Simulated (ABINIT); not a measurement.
## A GW chain in ABINIT: CuCl (Nantokite)

Wanted: ground state, empty states, screening and self-energy for CuCl (Nantokite).

Method: PBE and many-body steps on it, plane waves, in ABINIT 10.8.3.

The database entry behind the starting cell differs from later determinations by our own check (0.1 to 0.3 % short, probably kX units), so it need not match the best structure at ambient conditions.

In doubt: a PseudoDojo file used here is known to give poor structures and forces, which bears on pressures, cells, forces and phonons.

## (1) The structure

The structure is cubic, space group F-43m (No. 216). The conventional cell has a = 5.406 Å, b = 5.406 Å, c = 5.406 Å, α = 90.00°, β = 90.00°, γ = 90.00°. Nearest to Cu lie 4 Cl at 2.34 Å. Nearest to Cl lie 4 Cu at 2.34 Å. Farther neighbours and most contacts between anions are not listed.

The cell and positions come from the Crystallography Open Database and are kept as given unless a step says otherwise.

## (2) Ground state

This step: ABINIT 10.8.3; DFT, PBE, plane waves, norm-conserving pseudopotentials.

The ground-state density comes first.

Input file run.abi:

```
acell 3*1.0 Angstrom
rprim 
  -0.000000000000 2.702850000000 2.702850000000
  2.702850000000 -0.000000000000 2.702850000000
  2.702850000000 2.702850000000 -0.000000000000
ntypat 2
znucl 29 17
natom 2
typat 1 2
xred 
  0.000000000000 0.000000000000 0.000000000000
  0.250000000000 0.250000000000 0.250000000000
pp_dirpath "pseudos"
pseudos "Cu.upf, Cl.upf"
ecut 42
ngkpt 6 6 6
nshiftk 1
shiftk 0 0 0
kptopt 1
chksymbreak 0
nband 18
occopt 1
tolvrs 1e-10
nstep 60
prtwf 0
optforces 0
optstress 0
indata_prefix "in"
outdata_prefix "out"
tmpdata_prefix "tmp"
```

Launch:

```console
OMP_NUM_THREADS=1 mpirun -n 4 abinit run.abi > log
```

Numbers of over 12 decimals in the logs are rounded to 6 here.

What it wrote:

```text
.Version 10.8.3 of ABINIT. v10.8.2 released Aug 2026.

 Symmetries : space group F-4 3 m (#216); Bravais cF (face-center cubic)
================================================================================
 Values of the parameters that define the memory need of the present run
     intxc =       0    ionmov =       0      iscf =       7    lmnmax =       6
     lnmax =       6     mgfft =      45  mpssoang =       3    mqgrid =    3001
     natom =       2  nloc_mem =       1    nspden =       1   nspinor =       1
    nsppol =       1      nsym =      24    n1xccc =    2501    ntypat =       2
    occopt =       1   xclevel =       2
-    mband =          18        mffmem =           1         mkmem =           4
       mpw =        3486          nfft =       91125          nkpt =          16
================================================================================
  Rough estimation (10% accuracy) of disk space for files :
================================================================================

--------------------------------------------------------------------------------
------------- Echo of variables that govern the present computation ------------
--------------------------------------------------------------------------------
 -outvars: echo values of preprocessed input variables --------
            acell      1.8897261259E+00  1.8897261259E+00  1.8897261259E+00 Bohr

      chksymbreak           0
             ecut      4.20000000E+01 Hartree
-          fftalg         312

              ixc     -101130
              kpt      0.00000000E+00  0.00000000E+00  0.00000000E+00
                       1.66666667E-01  0.00000000E+00  0.00000000E+00
                       3.33333333E-01  0.00000000E+00  0.00000000E+00
                       5.00000000E-01  0.00000000E+00  0.00000000E+00
                       1.66666667E-01  1.66666667E-01  0.00000000E+00
                       3.33333333E-01  1.66666667E-01  0.00000000E+00
                       5.00000000E-01  1.66666667E-01  0.00000000E+00
                      -3.33333333E-01  1.66666667E-01  0.00000000E+00
                      -1.66666667E-01  1.66666667E-01  0.00000000E+00
   [... 5 further rows ...]
                      -3.33333333E-01  3.33333333E-01  1.66666667E-01
                      -3.33333333E-01  5.00000000E-01  1.66666667E-01
         kptrlatt        6    0    0      0    6    0      0    0    6
          kptrlen      4.33398157E+01
P           mkmem           4
            natom           2
            nband          18
            ngfft          45      45      45
             nkpt          16
            nstep          60
             nsym          24
           ntypat           2
              occ      2.000000  2.000000  2.000000  2.000000  2.000000  2.000000
                       2.000000  2.000000  2.000000  2.000000  2.000000  2.000000
                       2.000000  0.000000  0.000000  0.000000  0.000000  0.000000
        optforces           0
        optstress           0
            prtwf           0
            rprim     -0.0000000000E+00  2.7028500000E+00  2.7028500000E+00
[...]
spgroup         216

           tolvrs      1.00000000E-10

             xred      0.0000000000E+00  0.0000000000E+00  0.0000000000E+00
[...]
znucl       29.00000   17.00000

================================================================================

 chkinp: Checking input parameters for consistency.

================================================================================
== DATASET  1 ==================================================================
-   mpi_nproc: 4, omp_nthreads: 1 (-1 if OMP is not activated)

--- !DatasetInfo
iteration_state: {dtset: 1, }
dimensions: {natom: 2, nkpt: 16, mband: 18, nsppol: 1, nspinor: 1, nspden: 1, mpw: 3486, }
cutoff_energies: {ecut:  42.0, pawecutdg:  -1.0, }
electrons: {nelect:   2.60000000E+01, charge:   0.00000000E+00, occopt:   1.00000000E+00, tsmear:   1.00000000E-02, }

 Real(R)+Recip(G) space primitive vectors, cartesian coordinates (Bohr,Bohr^-1):
 R(1)=  0.0000000  5.1076463  5.1076463  G(1)= -0.0978924  0.0978924  0.0978924
 R(2)=  5.1076463  0.0000000  5.1076463  G(2)=  0.0978924 -0.0978924  0.0978924
 R(3)=  5.1076463  5.1076463  0.0000000  G(3)=  0.0978924  0.0978924 -0.0978924
 Unit cell volume ucvol=  2.6649707E+02 bohr^3
 Angles (23,13,12)=  6.00000000E+01  6.00000000E+01  6.00000000E+01 degrees

 getcut: wavevector=  0.0000  0.0000  0.0000  ngfft=  45  45  45
         ecut(hartree)=     42.000   => boxcut(ratio)=   2.08798

--- Pseudopotential description ------------------------------------------------
- Cu Generated using ONCVPSP code by D. R. Hamann
- 29.00000  19.00000  171031                  znucl, zion, pspdat
12 -101130 2 -1 1492                          pspcod,pspxc,lmax,lloc,mmax
     nproj     2     2     2
  pspatm : epsatm=   21.66068635
         --- l  ekb(1:nproj) -->
[...]
pspatm: atomic psp has been read  and splines computed

- Cl Generated using ONCVPSP code by D. R. Hamann
- 17.00000   7.00000  171031                  znucl, zion, pspdat
12 -101130 2 -1 1028                          pspcod,pspxc,lmax,lloc,mmax
     nproj     2     2     2
  pspatm : epsatm=    9.12776517
         --- l  ekb(1:nproj) -->
[...]
2   -2.938609   -0.805455
 pspatm: atomic psp has been read  and splines computed

   8.00499739E+02                                ecore*ucvol(ha*bohr**3)
--------------------------------------------------------------------------------

_setup2: Arith. and geom. avg. npw (full set) are    3466.282    3466.259

================================================================================

--- !BeginCycle
iteration_state: {dtset: 1, }
solver: {iscf: 7, nstep: 60, nline: 4, wfoptalg: 0, }
tolerances: {tolvrs: 1.00E-10, }

     iter   Etot(hartree)      deltaE(h)  residm     vres2
 ETOT  1  -203.87286827091    -2.039E+02 3.086E-01 6.915E+03
 ETOT  2  -203.92873671875    -5.587E-02 2.587E-01 1.535E+04
 ETOT  3  -205.72974620030    -1.801E+00 1.786E-02 2.329E+03
 ETOT  4  -205.91108194530    -1.813E-01 2.005E-03 9.300E+02
 ETOT  5  -206.00622512568    -9.514E-02 1.565E-02 2.128E+02
 ETOT  6  -206.02973589061    -2.351E-02 9.535E-04 4.989E+01
 ETOT  7  -206.03329322348    -3.557E-03 3.154E-04 2.355E+01
 ETOT  8  -206.03686659539    -3.573E-03 7.268E-05 9.870E-02
 ETOT  9  -206.03672928123     1.373E-04 1.067E-05 9.924E-01
 ETOT 10  -206.03688190007    -1.526E-04 3.153E-06 8.213E-05
 ETOT 11  -206.03688200378    -1.037E-07 1.273E-06 5.101E-05
 ETOT 12  -206.03688201360    -9.814E-09 1.122E-07 2.320E-05
 ETOT 13  -206.03688201662    -3.018E-09 8.778E-08 4.376E-06
 ETOT 14  -206.03688201738    -7.635E-10 6.790E-09 2.339E-08
 ETOT 15  -206.03688201740    -1.901E-11 7.589E-09 7.406E-10
 ETOT 16  -206.03688201738     1.273E-11 6.613E-10 1.165E-11

 At SCF step   16       vres2   =  1.17E-11 < tolvrs=  1.00E-10 =>converged.

--- !ResultsGS
iteration_state: {dtset: 1, }
comment   : Summary of ground state results
lattice_vectors:
- [ -0.0000000,   5.1076463,   5.1076463, ]
- [  5.1076463,  -0.0000000,   5.1076463, ]
- [  5.1076463,   5.1076463,  -0.0000000, ]
lattice_lengths: [   7.22330,    7.22330,    7.22330, ]
lattice_angles: [ 60.000,  60.000,  60.000, ] # degrees, (23, 13, 12)
lattice_volume:   2.6649707E+02
convergence: {deltae:  1.273E-11, res2:  1.165E-11, residm:  6.613E-10, diffor:  0.000E+00, }
etotal    :  -2.06036882E+02
entropy   :   0.00000000E+00
fermie    :   1.64529028E-01
cartesian_stress_tensor: null
pressure_GPa: null
xred      :
- [  0.0000E+00,   0.0000E+00,   0.0000E+00, Cu]
- [  2.5000E-01,   2.5000E-01,   2.5000E-01, Cl]
cartesian_forces: null
force_length_stats: {min: null, max: null, mean: null, }

 Integrated electronic density in atomic spheres:
 ------------------------------------------------
 Atom  Sphere_radius  Integrated_density
    1        2.00000         17.37334584
    2        2.00000          5.07202208
================================================================================

 ----iterations are completed or convergence reached----

 Mean square residual over all n,k,spin=   56.238E-13; max=  66.131E-11
 reduced coordinates (array xred) for    2 atoms
       0.000000000000      0.000000000000      0.000000000000
       0.250000000000      0.250000000000      0.250000000000
 rms dE/dt=  0.0000E+00; max dE/dt=  0.0000E+00; dE/dt below (all hartree)
    1       0.000000000000      0.000000000000      0.000000000000
    2       0.000000000000      0.000000000000      0.000000000000

 cartesian coordinates (angstrom) at end:
    1      0.000000     0.000000     0.000000
    2      1.351425     1.351425     1.351425
 length scales=  1.889726125908  1.889726125908  1.889726125908 bohr
              =  1.000000000000  1.000000000000  1.000000000000 angstroms
 prteigrs : about to open file out_EIG
 Fermi (or HOMO) energy (hartree) =   0.16453   Average Vxc (hartree)=  -0.35642
 Eigenvalues (hartree) for nkpt=  16  k points:
 kpt#   1, nband= 18, wtk=  0.00463, kpt=  0.0000  0.0000  0.0000 (reduced coord)
  -3.91791   -2.35378   -2.35378   -2.35378   -0.46254   -0.01775   -0.01775   -0.01775
   0.10957    0.10957    0.16453    0.16453    0.16453    0.18413    0.40858    0.40858
   0.40858    0.58409
 prteigrs : prtvol=0 or 1, do not print more k-points.

--- !EnergyTerms
iteration_state     : {dtset: 1, }
comment             : Components of total free energy in Hartree
kinetic             :  9.32839703390813E+01
hartree             :  8.50145022473199E+01
xc                  : -2.78760114763327E+01
Ewald energy        : -1.02449754353973E+02
psp_core            :  3.00378444681728E+00
local_psp           : -2.25469411414557E+02
non_local_psp       : -3.15439618057401E+01
total_energy        : -2.06036882017385E+02
total_energy_eV     : -5.60654917749268E+03
band_energy         : -2.18463691064651E+01

== END DATASET(S) ==============================================================
================================================================================

 -outvars: echo values of variables after computation  --------
           etotal     -2.0603688202E+02
            nband          18
             nkpt          16
          spgroup         216
 [... the other variables as echoed above ...]

 Calculation completed.
```

Run time: 15 s. Hardware: 4 MPI ranks of Arm Neoverse V2, shared host; peak memory 0.35 GiB; 60 s of CPU time.

Numbers from this step:

| Property | Result |
| --- | --- |
| total energy | -5606.5492 eV |
| gap | 0.5333 eV |
| k of the valence top | 0, 0, 0 |
| k of the conduction bottom | 0, 0, 0 |
| least direct gap | 0.5333 eV |

The gap is direct, at Γ.

[end of part 1 of 3]

[Paths, hosts, dates, memory and timing lines, banners, echoed tables and standing remarks are left out of the program output.]

[Logs are printed without paths, hosts, clocks, repeated set-up lines and the standing remarks that a program may print on its own settings, such as how far it seeks lower states.]

[Runs of the session that timed out or met a known fault of the program may be left out.]

[Hosts, paths, dates, database ids (printed as entryN), source tags and the programs' standing remarks are cut or masked in the printed files.]

[G0W0 gaps are taken among the corrected bands and points alone; a level outside them can change the order at an edge.]

[Where the unnamed code stands beside ABINIT at settings called matched, ABINIT's density can come from a denser mesh and the files from another edition; pairs whose starting gaps differed by over 0.03 eV were left out, so agreement reads better than it is.]
